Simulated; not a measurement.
**BiBrO (P4/nmm):H_i (+1), local modes and isotope shifts**

Aim: the vibrational modes that H_i brings to BiBrO (P4/nmm) at charge +1. Model: a cell of 108 host atoms with 1 H put in, relaxed beforehand.

Method: plane-wave PAW DFT, PBEsol; finite-displacement force constants among the atoms nearest to a defect, the others at rest.

## (1) Set-up

The cell holds 109 atoms: 36 Bi, 36 Br, 36 O and 1 H. Its edges and angles: a = 11.715 Å, b = 11.715 Å, c = 16.678 Å, α = 90.0°, β = 90.0°, γ = 90.0°. It derives from BiBrO (space group P4/nmm). Nearest the centre at fractional (0.750, 0.584, 0.714): H109 at 0.59 Å, Br94 at 1.38 Å, Br105 at 2.15 Å, Bi104 at 2.80 Å, Br106 at 3.22 Å, Br22 at 3.22 Å, Br69 at 3.70 Å, Br93 at 3.71 Å. The cell carries charge +1.

The cell's shortest repeat is 11.7 Å.

## (2) Vibrational modes, charge +1

Forces under small displacements give the force constants. A mode that lives on the defect needs only the atoms around it, at up to six displacements each.

The 5 atoms nearest to the defect's light atom are displaced in turn, the others stay at rest.

The input, phon.qp1/input.yaml:

```yaml
crystal:
  lattice:
    - [11.71522563, 0.0, 0.0]
    - [0.0, 11.71522563, 0.0]
    - [0.0, 0.0, 16.67799547]
  atoms:
    - { symbol: Bi, position: [0.00234657621, 0.16730011716, 0.42180387585] }
    - { symbol: Bi, position: [0.16660382743, -0.00048100193, 0.07778612952] }
[... 16 atom lines left out ...]
    - { symbol: Bi, position: [0.00129998889, 0.49553321781, 0.92719767724] }
[... 2 atom lines left out ...]
    - { symbol: Br, position: [0.00314540333, 0.50063283673, 0.66519150959] }
    - { symbol: O, position: [0.00144691894, 0.33399645152, 0.49771838153] }
[... 7 atom lines left out ...]
    - { symbol: Bi, position: [0.00273047106, 0.83565533786, 0.92771859893] }
    - { symbol: Bi, position: [0.16838855338, 0.66777469453, 0.57314285099] }
    - { symbol: Br, position: [0.16624321907, 0.6652613718, 0.83401603195] }
    - { symbol: Br, position: [0.00172582127, 0.83468476101, 0.66505421667] }
    - { symbol: O, position: [0.00189339808, 0.66837902789, 0.49705191224] }
[... 20 atom lines left out ...]
    - { symbol: Bi, position: [0.49779108192, 0.3307795211, 0.57163356597] }
    - { symbol: Br, position: [0.49879255248, 0.33171147641, 0.83431343053] }
    - { symbol: Br, position: [0.33427042125, 0.50112942098, 0.66534855089] }
[... 1 atom line left out ...]
    - { symbol: O, position: [0.50251235615, 0.50120454209, 0.49952601553] }
[... 7 atom lines left out ...]
    - { symbol: Bi, position: [0.49929765625, 0.67083162335, 0.57213983535] }
    - { symbol: Br, position: [0.49736988916, 0.66581303844, 0.83418308445] }
[... 2 atom lines left out ...]
    - { symbol: O, position: [0.50106529999, 0.83438839434, 0.4977229337] }
[... 7 atom lines left out ...]
    - { symbol: Bi, position: [0.83481566063, 0.00135453267, 0.57314654046] }
    - { symbol: Br, position: [0.83235190508, -0.00084794085, 0.83401123422] }
    - { symbol: Br, position: [0.66821696474, 0.16721755924, 0.66534918402] }
[... 2 atom lines left out ...]
    - { symbol: Bi, position: [0.66801779844, 0.50094677082, 0.42328308867] }
[... 4 atom lines left out ...]
    - { symbol: O, position: [0.83226517272, 0.49875094101, 0.00073129498] }
    - { symbol: Bi, position: [0.66296928217, 0.49584533066, 0.92895211377] }
    - { symbol: Bi, position: [0.83789929491, 0.33222114751, 0.57214172138] }
    - { symbol: Br, position: [0.83286263483, 0.33030915304, 0.8341888477] }
    - { symbol: Br, position: [0.67420546647, 0.50713873647, 0.68108539034] }
    - { symbol: O, position: [0.66826876341, 0.33544304714, 0.49952419614] }
    - { symbol: O, position: [0.8346939838, 0.50120456623, 0.49861379358] }
[... 4 atom lines left out ...]
    - { symbol: O, position: [0.66584558042, 0.66517299124, 0.00073800412] }
    - { symbol: O, position: [0.83225993606, 0.83092929439, -0.00014928182] }
    - { symbol: Bi, position: [0.66262357841, 0.83418268473, 0.92719992568] }
    - { symbol: Bi, position: [0.83755455448, 0.67052655009, 0.5703673516] }
    - { symbol: Br, position: [0.8264693596, 0.65931785139, 0.81832846811] }
    - { symbol: Br, position: [0.66771080189, 0.83608737916, 0.66519778625] }
    - { symbol: O, position: [0.66827401942, 0.66762319871, 0.49860922131] }
    - { symbol: O, position: [0.83541663604, 0.83485341926, 0.49705962498] }
    - { symbol: H, position: [0.75032395697, 0.58320638208, 0.74974103448] }
  host:
    repeats: [3, 3, 2]
    atoms:
      - { symbol: Bi, position: [0.0, 0.5, 0.84960258] }
      - { symbol: Bi, position: [0.5, 0.0, 0.15039742] }
      - { symbol: Br, position: [0.5, 0.0, 0.66412126] }
      - { symbol: Br, position: [0.0, 0.5, 0.33587874] }
      - { symbol: O, position: [0.0, 0.0, 0.0] }
      - { symbol: O, position: [0.5, 0.5, 0.0] }
total_charge: 1
basis:
  ecutwfc: 420
  xc_grid: 2
hamiltonian:
  xc: pbesol
kpoints:
  mp_grid: { grid: [1, 1, 1] }
scf:
  occupations: { method: fermi_dirac, width: 0.01 }
  max_iter: 80
output: {}
checkpoint:
  read: "../qp1.relax_smeared.run"
  write: "../phon.qp1.run"
  compress: false
  write_wavefunctions: false
  write_every: 100000
phonons:
  supercell: [1, 1, 1]
  displaced_sites: [90, 93, 103, 104, 108]
```

Command:

```sh
$ dft run input.yaml --threads 4 --pin off --max-ram 15073MiB --backend cpu --events-out ev --progress --plain --runs-dir out
```

Numbers of over 12 decimals in the logs are rounded to 6 here.

Log:

```text
[... repeated set-up lines and file paths are left out, and long positions are rounded to six places ...]
Engine: dft, aarch64-unknown-linux-gnu
Pseudopotentials: kind: paw
Pseudopotential: Bi, paw, valence charge 15, recommended cutoff 420 eV (normal), Bi.paw
Pseudopotential: Br, paw, valence charge 7, recommended cutoff 420 eV (normal), Br.paw
Pseudopotential: O, paw, valence charge 6, recommended cutoff 420 eV (normal), O.paw
Pseudopotential: H, paw, valence charge 1, recommended cutoff 420 eV (normal), H.paw
Functional definition: PBEsol
  exchange = pbesol_x
  correlation = pbesol_c
Crystal: 109 atoms, lattice volume = 2288.997 Å³
Basis set: ecut = 420 eV, 44687 PW (Γ), exchange–correlation on 160×160×240 points (8 copies of the dense FFT grid, shifted against one another)
Bands: 613, of which v1, the nominal top of the filled ones, is band 504 counted from 1 (503 counted from 0)
Symmetry: 1 space group operations
k-points: 1
Non-local potential: Bi, projectors of the file, l = 0: 2, l = 1: 2, l = 2: 2, l = 3: 2
Non-local potential: Br, projectors of the file, l = 0: 2, l = 1: 2, l = 2: 2
Non-local potential: O, projectors of the file, l = 0: 2, l = 1: 2, l = 2: 1
Non-local potential: H, projectors of the file, l = 0: 2, l = 1: 1
PAW form: soft (Blöchl's): semilocal exchange-correlation on the pseudo side does not see the compensation charge
PAW frozen core: Bi, regenerated for the run's functional, and the local potential with it (the file was generated under x = pbe(κ = 0.804, μ = 0.219515), c = pbe(β = 0.066725))
PAW frozen core: Br, regenerated for the run's functional, and the local potential with it (the file was generated under x = pbe(κ = 0.804, μ = 0.219515), c = pbe(β = 0.066725))
PAW frozen core: O, regenerated for the run's functional, and the local potential with it (the file was generated under x = pbe(κ = 0.804, μ = 0.219515), c = pbe(β = 0.066725))
PAW one-centre angular grid: Bi, 590 points (default); XC on 64 Gauss nodes
PAW one-centre angular grid: Br, 110 points (default); XC on 64 Gauss nodes
PAW one-centre angular grid: O, 110 points (default); XC on 64 Gauss nodes
PAW one-centre angular grid: H, 110 points (default); XC on 64 Gauss nodes
Initial density: read from a saved state, or passed on in memory by an earlier SCF of this step, an earlier step, the calling program or the single point that the run made first
Stability of the state it starts from, as read at its close in the unpolarized treatment: not read negative (Ritz values of 1 − χ₀K, real part plus size of imaginary part, from 1.1 to 1.9, by its mixing steps under no symmetry)
Initial wavefunctions: those read from a saved state, or passed on in memory by an earlier step or the calling program
Functional: x = pbesol(κ = 0.804, μ = 0.123457), c = pbesol(β = 0.046)
iter 1 solved again at ethr=1.87e-12 eV; its pass at ethr=3.10e-3 eV (dr2=1.88e-8 eV) is discarded
SCF iter   1: F=—  HF=-559473.095554 eV  |F-HF|=—  |Δ(HF+E_count)|=         —  Δρ=7.71e-7  dr2=1.88e-8  ethr=1.87e-12  ⟨swp⟩=2.0  Hψ=2005  notcnv=0
preconditioner: auto → Resta (q_TF=auto, 2.380 Å⁻¹)  ε∞=3.3  [insulator: Δε(μ)=2.175 eV  Ē_g=16.412 eV  σ=0.010 eV  W_gap=1.00  n_scr=512 (ndim 8)  ℏωp=24.6 eV  f_vac=0.019  D(μ)=0.00/eV (n_scr^D=0)  ε∞_Penn≈3.3]
SCF iter   2: F=—  HF=-559473.095554 eV  |F-HF|=—  |Δ(HF+E_count)|=   2.68e-9  Δρ=4.66e-7  dr2=6.30e-9  ethr=1.86e-12  ⟨swp⟩=2.0  Hψ=614  notcnv=0
SCF iter   3: F=—  HF=-559473.095554 eV  |F-HF|=—  |Δ(HF+E_count)|=   2.91e-9  Δρ=2.79e-7  dr2=2.52e-9  ethr=1.00e-12  ⟨swp⟩=2.0  Hψ=614  notcnv=0
SCF iter   4: F=—  HF=-559473.095554 eV  |F-HF|=—  |Δ(HF+E_count)|=   1.05e-9  Δρ=1.55e-7  dr2=1.07e-9  ethr=1.00e-12  ⟨swp⟩=2.0  Hψ=614  notcnv=0
SCF iter   5: F=-559473.095554 eV  HF=-559473.095554 eV  |F-HF|=2.33e-10  |Δ(HF+E_count)|=  1.16e-10  Δρ=3.06e-8  dr2=1.82e-11  ethr=1.00e-12  ⟨swp⟩=4.0  Hψ=2203  notcnv=0
[...]
SCF 7 converged in 6 iterations: F = -559473.095514 eV  dr2 = 4.30e-12
[...]
SCF 8 converged in 9 iterations: F = -559473.095523 eV  dr2 = 1.97e-12
[...]
SCF 9 converged in 7 iterations: F = -559473.095562 eV  dr2 = 4.35e-12
[...]
SCF 10 converged in 9 iterations: F = -559473.095523 eV  dr2 = 1.97e-12
[...]
SCF 11 converged in 7 iterations: F = -559473.095562 eV  dr2 = 4.64e-12
[...]
SCF 12 converged in 9 iterations: F = -559473.095525 eV  dr2 = 3.18e-12
[...]
SCF 13 converged in 7 iterations: F = -559473.095559 eV  dr2 = 4.00e-12
[...]
SCF 14 converged in 10 iterations: F = -559473.095550 eV  dr2 = 2.10e-12
[...]
SCF 27 converged in 6 iterations: F = -559473.095518 eV  dr2 = 5.23e-12
[...]
SCF 28 converged in 10 iterations: F = -559473.095528 eV  dr2 = 1.36e-12
[...]
SCF 29 converged in 6 iterations: F = -559473.095521 eV  dr2 = 5.15e-12
[...]
SCF 30 converged in 10 iterations: F = -559473.095525 eV  dr2 = 2.08e-12
[...]
SCF 31 converged in 6 iterations: F = -559473.095517 eV  dr2 = 3.87e-12
SCF converged after 5 iterations
Free energy (F): -559473.095554 eV
Harris-Foulkes:  -559473.095554 eV  (|F-HF|=2.33e-10)
Internal energy: -559473.095554 eV  (E = F + TS)
E sigma→0 (E₀):  -559473.095554 eV
Fermi energy:    8.162025 eV
--- Per-component energies (eV) ---
  E_band       = -4486.220081
  E_kinetic    = 21933.732315
  E_local      = -104337.250250  (includes V_loc(G=0)·N_el)
  E_nonlocal   = 24668.331611
  E_hartree    = 38824.762254
  E_xc         = -17485.494555
  E_vxc        = -12336.253427  (∫ρ·V_xc dr)
  E_paw        = -463126.498652  (= ΣΔE_a)
  E_vpaw       = -12064.375137  (= ΣTr[D̂ρ^β])
  E_aug_tail   = 0.070345  (compensation charges beyond the density's cutoff)
  E_ewald      = -59958.571798
  E_core_change = 7.823177  (= ΣΔE_core)
  E_smearing   = -0.000000  (= −TS)
  E_closure    = -0.000000  (closes the sum)
  E_deformation_potential = 13.989463  (in the stress; not in F)
  Σ components = -559473.095554   (vs F -559473.095554, Δ=0.00e0)
--- Forces (eV/Å), atoms counted from 1 ---
  atom   1  Bi    -0.00132619     0.00095721    -0.00245173
  atom   2  Bi     0.00210790     0.00110124    -0.00063551
  [... 19 atoms left out ...]
  atom  22  Br     0.00055004    -0.00003826     0.00044912
  [... 46 atoms left out ...]
  atom  69  Br     0.00043733    -0.00127332    -0.00230278
  [... 23 atoms left out ...]
  atom  93  Br    -0.00057761    -0.00034301    -0.00222484
  atom  94  Br    -0.00787192    -0.00786339    -0.00686557
  [... 1 atom left out ...]
  atom  96  O     -0.00057149    -0.00062811    -0.00065232
  [... 7 atoms left out ...]
  atom 104  Bi     0.00257881     0.00147041     0.00159357
  atom 105  Br     0.00508803     0.00646420     0.00643767
  atom 106  Br    -0.00059799     0.00036388     0.00035380
  atom 107  O     -0.00169940     0.00067580    -0.00055134
  [... 1 atom left out ...]
  atom 109  H      0.00046938     0.00064104    -0.00115230
  max |Σ_I F_I| component: 1.61e-7 eV/Å
--- Band table (eV) ---
  k-point 0: bands = ["-15.0271", "-15.0266", "-15.0168", "-15.0163", [... 605 left out ...] "13.7482", "13.8250", "13.8286", "13.8690"]
--- Phonons: 30 displaced members + reference (amplitude 0.0025 Å, Σ member SCF iterations 245) ---
  symmetry images taken by strict's conditions (phonons.symmetry_images: auto; settled by no image being taken that strict refuses)
  force constants formed among 5 of 109 sites (Bi 90, Br 93, Bi 103, Br 104, H 108); the other 104 at rest. The modes move the named sites alone.
  the frequencies, the zero-point energy and the sums are of the block with the acoustic sum rule laid on its rows. Row sums over every site: 8.2e-5 eV/Å² at the most
  transpose residual: 3.6e-5 eV/Å²
  largest component of a force at the reference: 7.9e-3 eV/Å on a named site, 3.6e-3 eV/Å on a site at rest
  frequencies among the named sites at Γ of the cell (cm⁻¹): 59.22 75.98 78.61 78.67 79.45 108.34 109.04 109.67 110.21 116.53 122.34 204.59 579.46 658.82 967.79
  unstable modes among the named sites: 0
  frequencies as built, with no sum rule (cm⁻¹): 59.22 75.98 78.61 78.67 79.45 108.34 109.04 109.67 110.21 116.52 122.34 204.59 579.47 658.82 967.80
  zero-point energy: 0.214413 eV/cell   skipped modes (ω ≤ 0): 0
  not written: the harmonic force-constant file, the file of eigenvectors (these modes' are written with the force constants), the density of states and the dispersion, which are of every site
```

Elapsed: 24 min, on 4 threads of Arm Neoverse V1, shared host; peak memory 4 GiB.

Frequencies (cm⁻¹): 59, 76, 79, 79, 79, 108, 109, 110, 110, 117, 122, 205, 579, 659, 968.

The highest modes, neighbours within 0.3 cm⁻¹ together, with the atoms that hold the largest share of the mass-weighted motion:

```csv
mode (cm⁻¹),modes,mostly on,share
968,1,H109,1.00
659,1,H109,1.00
579,1,H109,0.99
205,1,2 Br atoms,1.00
122,1,2 Bi atoms,0.99
117,1,2 Bi atoms,1.00
110,1,2 Bi atoms,1.00
110,1,2 Bi atoms,1.00
109,1,2 Bi atoms,1.00
108,1,2 Bi atoms,1.00
79,1,2 Br atoms,1.00
```

Displacements in the mode at 968 cm⁻¹, the longest set to 1:

```csv
atom,x,y,z
H109,-0.51,-0.51,-0.70
```

The same force constants with one atom's mass changed (harmonic; one of equivalent atoms and modes; a selection: the three modes with most weight on each atom were tried, and rows pass where the shift fits the atom's share). 0.113 u is the muon, whose zero-point motion makes the harmonic value poor.

```csv
atom,mass (u),new mass (u),mode (cm⁻¹),with the new mass (cm⁻¹),old over new
H109,1.008,0.113,968,2879,0.336
H109,1.008,0.113,659,1961,0.336
H109,1.008,0.113,580,1722,0.337
H109,1.008,2.014,968,686,1.410
H109,1.008,2.014,659,467,1.411
H109,1.008,2.014,580,411,1.409
H109,1.008,3.016,968,562,1.721
H109,1.008,3.016,659,382,1.724
H109,1.008,3.016,580,338,1.717
```

## (3) What came out

```json
{"atoms displaced": "5", "highest modes": "968, 659, 579, 205 cm⁻¹", "highest mode lies on": "H109, share 1.00"}
```

What this shows: The highest mode among the displaced atoms lies at 968 cm⁻¹, with a share of 1.00 on H109. More than 3 % above the host's highest zone-centre mode (508 cm⁻¹, from a linear-response run of the host's unit cell, which may be at another functional or a lower cutoff, so it is good to some per cent) lie 968 cm⁻¹ (H109), 659 cm⁻¹ (H109), 579 cm⁻¹ (H109). A mode above the host's spectrum can't spread into the crystal, and holding atoms can only lower the highest mode, so that one is local unless the host has higher modes off the zone centre. In the relaxed cell the nearest neighbours of H109 are Br105 at 1.70 Å, Br94 at 1.70 Å and Bi91 at 3.32 Å. Deuterium moves the 968 cm⁻¹ mode to 686 cm⁻¹, a ratio of 1.410 against √2 = 1.414 for a hydrogen on a fixed wall. Limits: harmonic modes at zero temperature, the far atoms held, one cell of 109 atoms sampled at the zone centre, and PBEsol's own bond lengths, which move frequencies by a few per cent.

[Logs are printed without paths, hosts, clocks, repeated set-up lines and the standing remarks that a program may print on its own settings, such as how far it seeks lower states.]

[Hosts, paths, dates, database ids (printed as entryN), source tags and the programs' standing remarks are cut or masked in the printed files.]

[For some hosts the program warned that the k-mesh of the response run may be too coarse for force constants and the static dielectric constant; such warnings are not shown here.]
